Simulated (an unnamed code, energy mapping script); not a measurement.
# CrWN2: exchange couplings from total energies, part 3 of 3

Wanted: the magnetic order of CrWN2, its couplings and an estimate of its ordering temperature, by PBE+U (3.5 eV).

PBE with U = 3.5 eV on Cr d, ortho-atomic projectors; plane waves, U on orthogonalised atomic orbitals unless named otherwise, collinear spin, no spin–orbit coupling.

So far. Step 9 (Run 5 (parallel; cell C, 8 atoms)): The run ends ferromagnetic. For each magnetic atom its energy differs from the parallel run of the first cell by -0.43 meV, an error that one common reference would have brought in. Step 10 (Run 6 (compensated +−; cell C, 8 atoms)): The run ends antiferromagnetic, 1.32 meV a magnetic atom above the parallel order of its cell (energies taken at zero occupation width, not the printed F).

## 11. Run 7 (parallel; cell D, 8 atoms)

The parallel order again, as the reference for this cell.

This run holds the same structure in another cell (b 2.857 → 4.948 Å, c 10.786 → 5.579 Å, α 82.4 → 98.5°, β 82.4 → 104.8°, γ 60.0 → 90.0°).

input.yaml reads:

```yaml
crystal:
  lattice:
    - [-2.856913712, 0.0, 0.0]
    - [0.0, 4.948319702, 0.0]
    - [1.428456856, -0.82471995, -5.329546958]
  atoms:
    - { symbol: Cr, position: [0.751859, 0.583953, 0.503718], spin: 3.0 }
    - { symbol: Cr, position: [0.251859, 0.083953, 0.503718], spin: 3.0 }
    - { symbol: W, position: [0.502418, 0.500806, 0.004836] }
    - { symbol: W, position: [0.002418, 0.000806, 0.004836] }
    - { symbol: "N", position: [0.3745735, 0.7915245, 0.749147] }
    - { symbol: "N", position: [0.8745735, 0.2915245, 0.749147] }
    - { symbol: "N", position: [0.628948, 0.876316, 0.257896] }
    - { symbol: "N", position: [0.128948, 0.376316, 0.257896] }
magnetization:
  spin_polarized: true
kpoints:
  mp_grid: { grid: [13, 8, 13] }
hamiltonian:
  xc: pbe
  hubbard:
    sites:
      - { species: Cr, l: d, u_eff: 3.5 }
      - { site: 0, l: d, u_eff: 3.5, starting_ns: [{ spin: up, occupation_matrix: cr1_major }, { spin: down, occupation_matrix: cr1_minor }] }
      - { site: 1, l: d, u_eff: 3.5, starting_ns: [{ spin: up, occupation_matrix: cr1_major }, { spin: down, occupation_matrix: cr1_minor }] }
    projectors: ortho-atomic
    occupation_matrices:
      cr1_major:
        matrix:
          - [0.972, 0.0, 0.0, 0.0, 0.0]
          - [0.0, 0.707, 0.0, 0.0, -0.179]
          - [0.0, 0.0, 0.707, -0.179, 0.0]
          - [0.0, 0.0, -0.179, 0.872, 0.0]
          - [0.0, -0.179, 0.0, 0.0, 0.872]
      cr1_minor:
        matrix:
          - [0.117, 0.0, 0.0, 0.0, 0.0]
          - [0.0, 0.146, 0.0, 0.0, 0.056]
          - [0.0, 0.0, 0.146, 0.056, 0.0]
          - [0.0, 0.0, 0.056, 0.11, 0.0]
          - [0.0, 0.056, 0.0, 0.0, 0.11]
scf:
  occupations: { method: fermi_dirac, width: 0.05 }
output:
  eigenvalues: true
```

The run is started by

```bash
dft run input.yaml --threads 4 --pin off --max-ram 8192MiB --backend cpu --events-out ev --progress --plain --runs-dir out
```

Numbers of over 12 decimals in the logs are rounded to 6 here.

The log of the run:

```text
[...]
Crystal: 8 atoms, lattice volume = 75.343 Å³
Basis set: ecut = 420 eV, 1487 PW (Γ)
Bands: 50, of which v1, the nominal top of the filled ones, is band 38 counted from 1 (37 counted from 0)
Symmetry: 4 space group operations
[...]
k-points: 371 of 1352 (time reversal used)
[...]
Starting moments: Σ|m| = 6 μB on 2 of 8 sites
[...]
k-point 1 ↑: bands = [... 34 lower, 17.1826, 17.5038, 17.9067, 18.4657, 19.2097, 20.0234, 20.0260, 20.2887, ... 8 higher]
  k-point 2 ↑: bands = [... 34 lower, 17.1563, 17.5497, 18.0114, 18.4605, 19.2242, 19.8174, 19.8200, 20.2444, ... 8 higher]
  k-point 370 ↓: bands = [... 34 lower, 21.7175, 21.7175, 23.2658, 23.2658, 23.6363, 23.6363, 24.0214, 24.0214, ... 8 higher]
Occupation matrices written to <dir>
[key lines of the parts left out:]
SCF converged after 17 iterations
Magnetization: 7.4156 μB (41.7078 up, 34.2922 down)
Free energy (F): -29058.795260 eV
Fermi energy:    20.973173 eV
```

The job ended after 2.4 min (4 threads of Arm Neoverse V1, shared host; peak memory 2.3 GiB; 9.5 min of CPU time).

The run ends ferromagnetic. For each magnetic atom its energy differs from the parallel run of the first cell by -0.21 meV, an error that one common reference would have brought in.

## 12. Compensated +− start in cell D (8 atoms)

This order reverses 4 of the 6 neighbours at 2.86 Å, 4 of the 6 neighbours at 4.95 Å and 2 of the 6 neighbours at 5.58 Å, counted for an average magnetic atom.

input.yaml, as its differences from that of step 11:

```diff
@@ -7,3 +7,3 @@
     - { symbol: Cr, position: [0.751859, 0.583953, 0.503718], spin: 3.0 }
-    - { symbol: Cr, position: [0.251859, 0.083953, 0.503718], spin: 3.0 }
+    - { symbol: Cr, position: [0.251859, 0.083953, 0.503718], spin: -3.0 }
     - { symbol: W, position: [0.502418, 0.500806, 0.004836] }
@@ -24,3 +24,3 @@
       - { site: 0, l: d, u_eff: 3.5, starting_ns: [{ spin: up, occupation_matrix: cr1_major }, { spin: down, occupation_matrix: cr1_minor }] }
-      - { site: 1, l: d, u_eff: 3.5, starting_ns: [{ spin: up, occupation_matrix: cr1_major }, { spin: down, occupation_matrix: cr1_minor }] }
+      - { site: 1, l: d, u_eff: 3.5, starting_ns: [{ spin: up, occupation_matrix: cr1_minor }, { spin: down, occupation_matrix: cr1_major }] }
     projectors: ortho-atomic
```

The log of the run:

```text
[...]
Crystal: 8 atoms, lattice volume = 75.343 Å³
Basis set: ecut = 420 eV, 1487 PW (Γ)
Bands: 50, of which v1, the nominal top of the filled ones, is band 38 counted from 1 (37 counted from 0)
Symmetry: 2 space group operations
[...]
k-points: 371 of 1352 (time reversal used)
[...]
Starting moments: Σ|m| = 6 μB on 2 of 8 sites
[...]
k-point 1 ↑: bands = [... 34 lower, 17.9325, 18.1603, 19.7320, 20.4681, 20.6894, 22.0159, 22.0471, 22.4451, ... 8 higher]
  k-point 2 ↑: bands = [... 34 lower, 17.8920, 18.2031, 19.7389, 20.2911, 20.4468, 22.1512, 22.1914, 22.3857, ... 8 higher]
  k-point 370 ↓: bands = [... 34 lower, 18.3071, 18.4689, 19.0158, 20.7375, 21.8436, 22.8216, 23.3834, 23.4359, ... 8 higher]
Occupation matrices written to <dir>
[key lines of the parts left out:]
SCF converged after 18 iterations
Magnetization: 0.0000 μB (38.0000 up, 38.0000 down)
Free energy (F): -29059.101421 eV
Fermi energy:    20.757194 eV
```

Elapsed: 71 s, on 4 threads; peak memory 2 GiB; 4.7 min of CPU time.

The run ends antiferromagnetic, 152.91 meV a magnetic atom below the parallel order of its cell (energies taken at zero occupation width, not the printed F).

## 13. Order 9: parallel, cell E of 12 atoms

A new cell needs its own zero of energy.

input.yaml reads:

```yaml
crystal:
  lattice:
    - [1.428456856, -2.474159851, 0.0]
    - [-1.428456856, -0.82471995, -5.329546958]
    - [5.713827424, 4.948319702, 0.0]
  atoms:
    - { symbol: Cr, position: [0.722635333, 0.503718, 0.445270667], spin: 3.0 }
    - { symbol: Cr, position: [0.389302, 0.503718, 0.778604], spin: 3.0 }
    - { symbol: Cr, position: [0.055968667, 0.503718, 0.111937333], spin: 3.0 }
    - { symbol: W, position: [0.667204, 0.004836, 0.334408] }
    - { symbol: W, position: [0.333870667, 0.004836, 0.667741333] }
    - { symbol: W, position: [0.000537333, 0.004836, 0.001074667] }
    - { symbol: "N", position: [0.861016333, 0.749147, 0.722032667] }
    - { symbol: "N", position: [0.527683, 0.749147, 0.055366] }
    - { symbol: "N", position: [0.194349667, 0.749147, 0.388699333] }
    - { symbol: "N", position: [0.917544, 0.257896, 0.835088] }
    - { symbol: "N", position: [0.584210667, 0.257896, 0.168421333] }
    - { symbol: "N", position: [0.250877333, 0.257896, 0.501754667] }
magnetization:
  spin_polarized: true
kpoints:
  mp_grid: { grid: [13, 7, 13] }
hamiltonian:
  xc: pbe
  hubbard:
    sites:
      - { species: Cr, l: d, u_eff: 3.5 }
      - { site: 0, l: d, u_eff: 3.5, starting_ns: [{ spin: up, occupation_matrix: cr1_major }, { spin: down, occupation_matrix: cr1_minor }] }
      - { site: 1, l: d, u_eff: 3.5, starting_ns: [{ spin: up, occupation_matrix: cr1_major }, { spin: down, occupation_matrix: cr1_minor }] }
      - { site: 2, l: d, u_eff: 3.5, starting_ns: [{ spin: up, occupation_matrix: cr1_major }, { spin: down, occupation_matrix: cr1_minor }] }
    projectors: ortho-atomic
    occupation_matrices:
      cr1_major:
        matrix:
          - [0.972, 0.0, 0.0, 0.0, 0.0]
          - [0.0, 0.707, 0.0, 0.0, -0.179]
          - [0.0, 0.0, 0.707, -0.179, 0.0]
          - [0.0, 0.0, -0.179, 0.872, 0.0]
          - [0.0, -0.179, 0.0, 0.0, 0.872]
      cr1_minor:
        matrix:
          - [0.117, 0.0, 0.0, 0.0, 0.0]
          - [0.0, 0.146, 0.0, 0.0, 0.056]
          - [0.0, 0.0, 0.146, 0.056, 0.0]
          - [0.0, 0.0, 0.056, 0.11, 0.0]
          - [0.0, 0.056, 0.0, 0.0, 0.11]
scf:
  occupations: { method: fermi_dirac, width: 0.05 }
output:
  eigenvalues: true
```

The log of the run:

```text
[...]
Crystal: 12 atoms, lattice volume = 113.015 Å³
Basis set: ecut = 420 eV, 2235 PW (Γ)
Bands: 74, of which v1, the nominal top of the filled ones, is band 57 counted from 1 (56 counted from 0)
Symmetry: 6 space group operations
[...]
k-points: 322 of 1183 (time reversal used)
[...]
Starting moments: Σ|m| = 9 μB on 3 of 12 sites
[...]
k-point 1 ↑: bands = [... 53 lower, 17.9486, 18.1774, 18.2365, 18.3642, 19.0857, 19.1051, 20.1000, 20.1124, ... 13 higher]
  k-point 2 ↑: bands = [... 53 lower, 17.8086, 18.0371, 18.3649, 18.4065, 19.0881, 19.1371, 20.0961, 20.1031, ... 13 higher]
  k-point 321 ↓: bands = [... 53 lower, 22.2355, 22.7296, 22.9774, 23.0563, 23.4119, 23.5041, 23.5540, 23.7384, ... 13 higher]
Occupation matrices written to <dir>
[key lines of the parts left out:]
SCF converged after 17 iterations
Magnetization: 11.1108 μB (62.5554 up, 51.4446 down)
Free energy (F): -43588.192825 eV
Fermi energy:    20.972562 eV
```

The job ended after 5.4 min (4 threads; peak memory 4.1 GiB).

The run ends ferromagnetic. For each magnetic atom its energy differs from the parallel run of the first cell by -0.13 meV, an error that one common reference would have brought in.

## 14. Run 10 (uncompensated ++−; cell E, 12 atoms)

This order reverses 2.67 of the 6 neighbours at 2.86 Å, 4 of the 6 neighbours at 4.95 Å and 2.67 of the 6 neighbours at 5.58 Å, counted for an average magnetic atom.

input.yaml, as its differences from that of step 13:

```diff
@@ -8,3 +8,3 @@
     - { symbol: Cr, position: [0.389302, 0.503718, 0.778604], spin: 3.0 }
-    - { symbol: Cr, position: [0.055968667, 0.503718, 0.111937333], spin: 3.0 }
+    - { symbol: Cr, position: [0.055968667, 0.503718, 0.111937333], spin: -3.0 }
     - { symbol: W, position: [0.667204, 0.004836, 0.334408] }
@@ -29,3 +29,3 @@
       - { site: 1, l: d, u_eff: 3.5, starting_ns: [{ spin: up, occupation_matrix: cr1_major }, { spin: down, occupation_matrix: cr1_minor }] }
-      - { site: 2, l: d, u_eff: 3.5, starting_ns: [{ spin: up, occupation_matrix: cr1_major }, { spin: down, occupation_matrix: cr1_minor }] }
+      - { site: 2, l: d, u_eff: 3.5, starting_ns: [{ spin: up, occupation_matrix: cr1_minor }, { spin: down, occupation_matrix: cr1_major }] }
     projectors: ortho-atomic
```

The log of the run:

```text
[...]
Crystal: 12 atoms, lattice volume = 113.015 Å³
Basis set: ecut = 420 eV, 2235 PW (Γ)
Bands: 74, of which v1, the nominal top of the filled ones, is band 57 counted from 1 (56 counted from 0)
Symmetry: 2 space group operations
[...]
k-points: 322 of 1183 (time reversal used)
[...]
Starting moments: Σ|m| = 9 μB on 3 of 12 sites
[...]
k-point 1 ↑: bands = [... 53 lower, 18.2202, 18.2242, 18.9813, 19.8783, 20.0990, 20.1733, 20.4190, 21.6303, ... 13 higher]
  k-point 2 ↑: bands = [... 53 lower, 18.1752, 18.2464, 19.0095, 19.8582, 20.0963, 20.1721, 20.4904, 21.5958, ... 13 higher]
  k-point 321 ↓: bands = [... 53 lower, 19.0492, 20.5728, 21.5117, 22.1556, 22.4727, 22.6235, 22.9584, 23.2488, ... 13 higher]
Occupation matrices written to <dir>
[key lines of the parts left out:]
SCF converged after 25 iterations
Magnetization: 3.5640 μB (58.7820 up, 55.2180 down)
Free energy (F): -43588.565257 eV
Fermi energy:    20.824951 eV
```

It took 7 min on 4 threads; peak memory 4.2 GiB; 27 min of CPU time.

The run ends ferrimagnetic, 124.79 meV a magnetic atom below the parallel order of its cell (energies taken at zero occupation width, not the printed F).

## 15. Mapping onto a Heisenberg model

Each energy difference is a sum of couplings weighted by the pairs that the order reverses. A few near shells are fitted to the differences by least squares. Energies are those extrapolated to zero occupation width, not the free energies F.

The orders that converged (zero: parallel moments in the same cell):

| order | atoms | energy (meV a magnetic atom) | moments (μB) | moments kept as typed | opposed neighbours at 2.86, 4.95, 5.58 Å |
| --- | --- | --- | --- | --- | --- |
| parallel in cell A | 8 | 0.00 | 2.94 | yes | 0, 0, 0 |
| compensated +− in cell A | 8 | -174.85 | 2.87 | yes | 4, 4, 4 |
| parallel in cell B | 12 | 0.00 | 2.94 | yes | 0, 0, 0 |
| parallel in cell C | 8 | 0.00 | 2.94 | yes | 0, 0, 0 |
| compensated +− in cell C | 8 | 1.32 | 2.98 | yes | 0, 0, 6 |
| parallel in cell D | 8 | 0.00 | 2.94 | yes | 0, 0, 0 |
| compensated +− in cell D | 8 | -152.91 | 2.88 | yes | 4, 4, 2 |
| parallel in cell E | 12 | 0.00 | 2.94 | yes | 0, 0, 0 |
| uncompensated ++− in cell E | 12 | -124.79 | 2.89 to 2.92 | yes | 2.67, 4, 2.67 |

Couplings from the energies, with E = −Σ J e·e over ordered pairs:

| pair | distance (Å) | neighbours | J (meV) |
| --- | --- | --- | --- |
| Cr–Cr | 2.86 | 6 | -14.6 |
| Cr–Cr | 4.95 | 6 | -5.74 |
| Cr–Cr | 5.58 | 6 | -0.185 |

These orders cannot tell some unfitted shells from fitted ones: the value at 2.86 Å holds J(2.86) − 2 J(5.71) − 2 J(6.89) + 2 J(7.56), the value at 4.95 Å holds J(4.95) + 2 J(5.71) + 2 J(6.89) and the value at 5.58 Å holds J(5.58) + 2 J(6.89); other unfitted shells add to the values wholly or in part. No temperature is drawn.

Adding the shell at 6.27 Å gives -16, -4.5, -1.3 and 1.4 meV, an exact solve that tests nothing.

Limits of this fit: 1 of the orders did not finish or lost their signs.

## 16. Summary of results

```
lowest order tried                                              : compensated +− in cell A
largest fitted value (a combination of shells), Cr–Cr at 2.86 Å : -14.6 meV
```

In words: Of the orders tried, CrWN2 prefers the order “compensated +− in cell A” under PBE+U (3.5 eV), with 4 of 6 neighbours at 2.86 Å, 4 of 6 neighbours at 4.95 Å and 4 of 6 neighbours at 5.58 Å opposed. The largest fitted value is -15 meV, at 2.86 Å. It is a combination of shells that these orders cannot split, so neither its size nor its sign can be laid on that pair alone. The orders also reverse pairs at 5.71 and 6.27 Å, which are not fitted, so the fitted values hold their part too. With 4 differences for 3 couplings the fit misses by 11 meV at most, which is not small: farther shells, terms beyond the Heisenberg form or the mesh can cause that. In the fitted orders moments change by up to 2.4 % against the parallel run of the same cell, so their size stays put. Every order is gapless on its mesh at this level. In a metal exchange reaches farther, and a short model of fixed moments is less apt; where the compound is in fact an insulator, these couplings come from a wrongly metallic state. With a near shell that the orders cannot separate, no temperature is given.

[Logs and program files are shortened in this print: banners, set-up blocks, solver, clock and traceback lines can be left out without a mark of their own.]

[Logs are printed without paths, hosts, clocks, repeated set-up lines and the standing remarks that a program may print on its own settings, such as how far it seeks lower states.]

[Hosts, paths, dates, database ids (printed as entryN), source tags and the programs' standing remarks are cut or masked in the printed files.]

[Where a cell is said to come from a database of computed structures, the database is the Materials Project.]
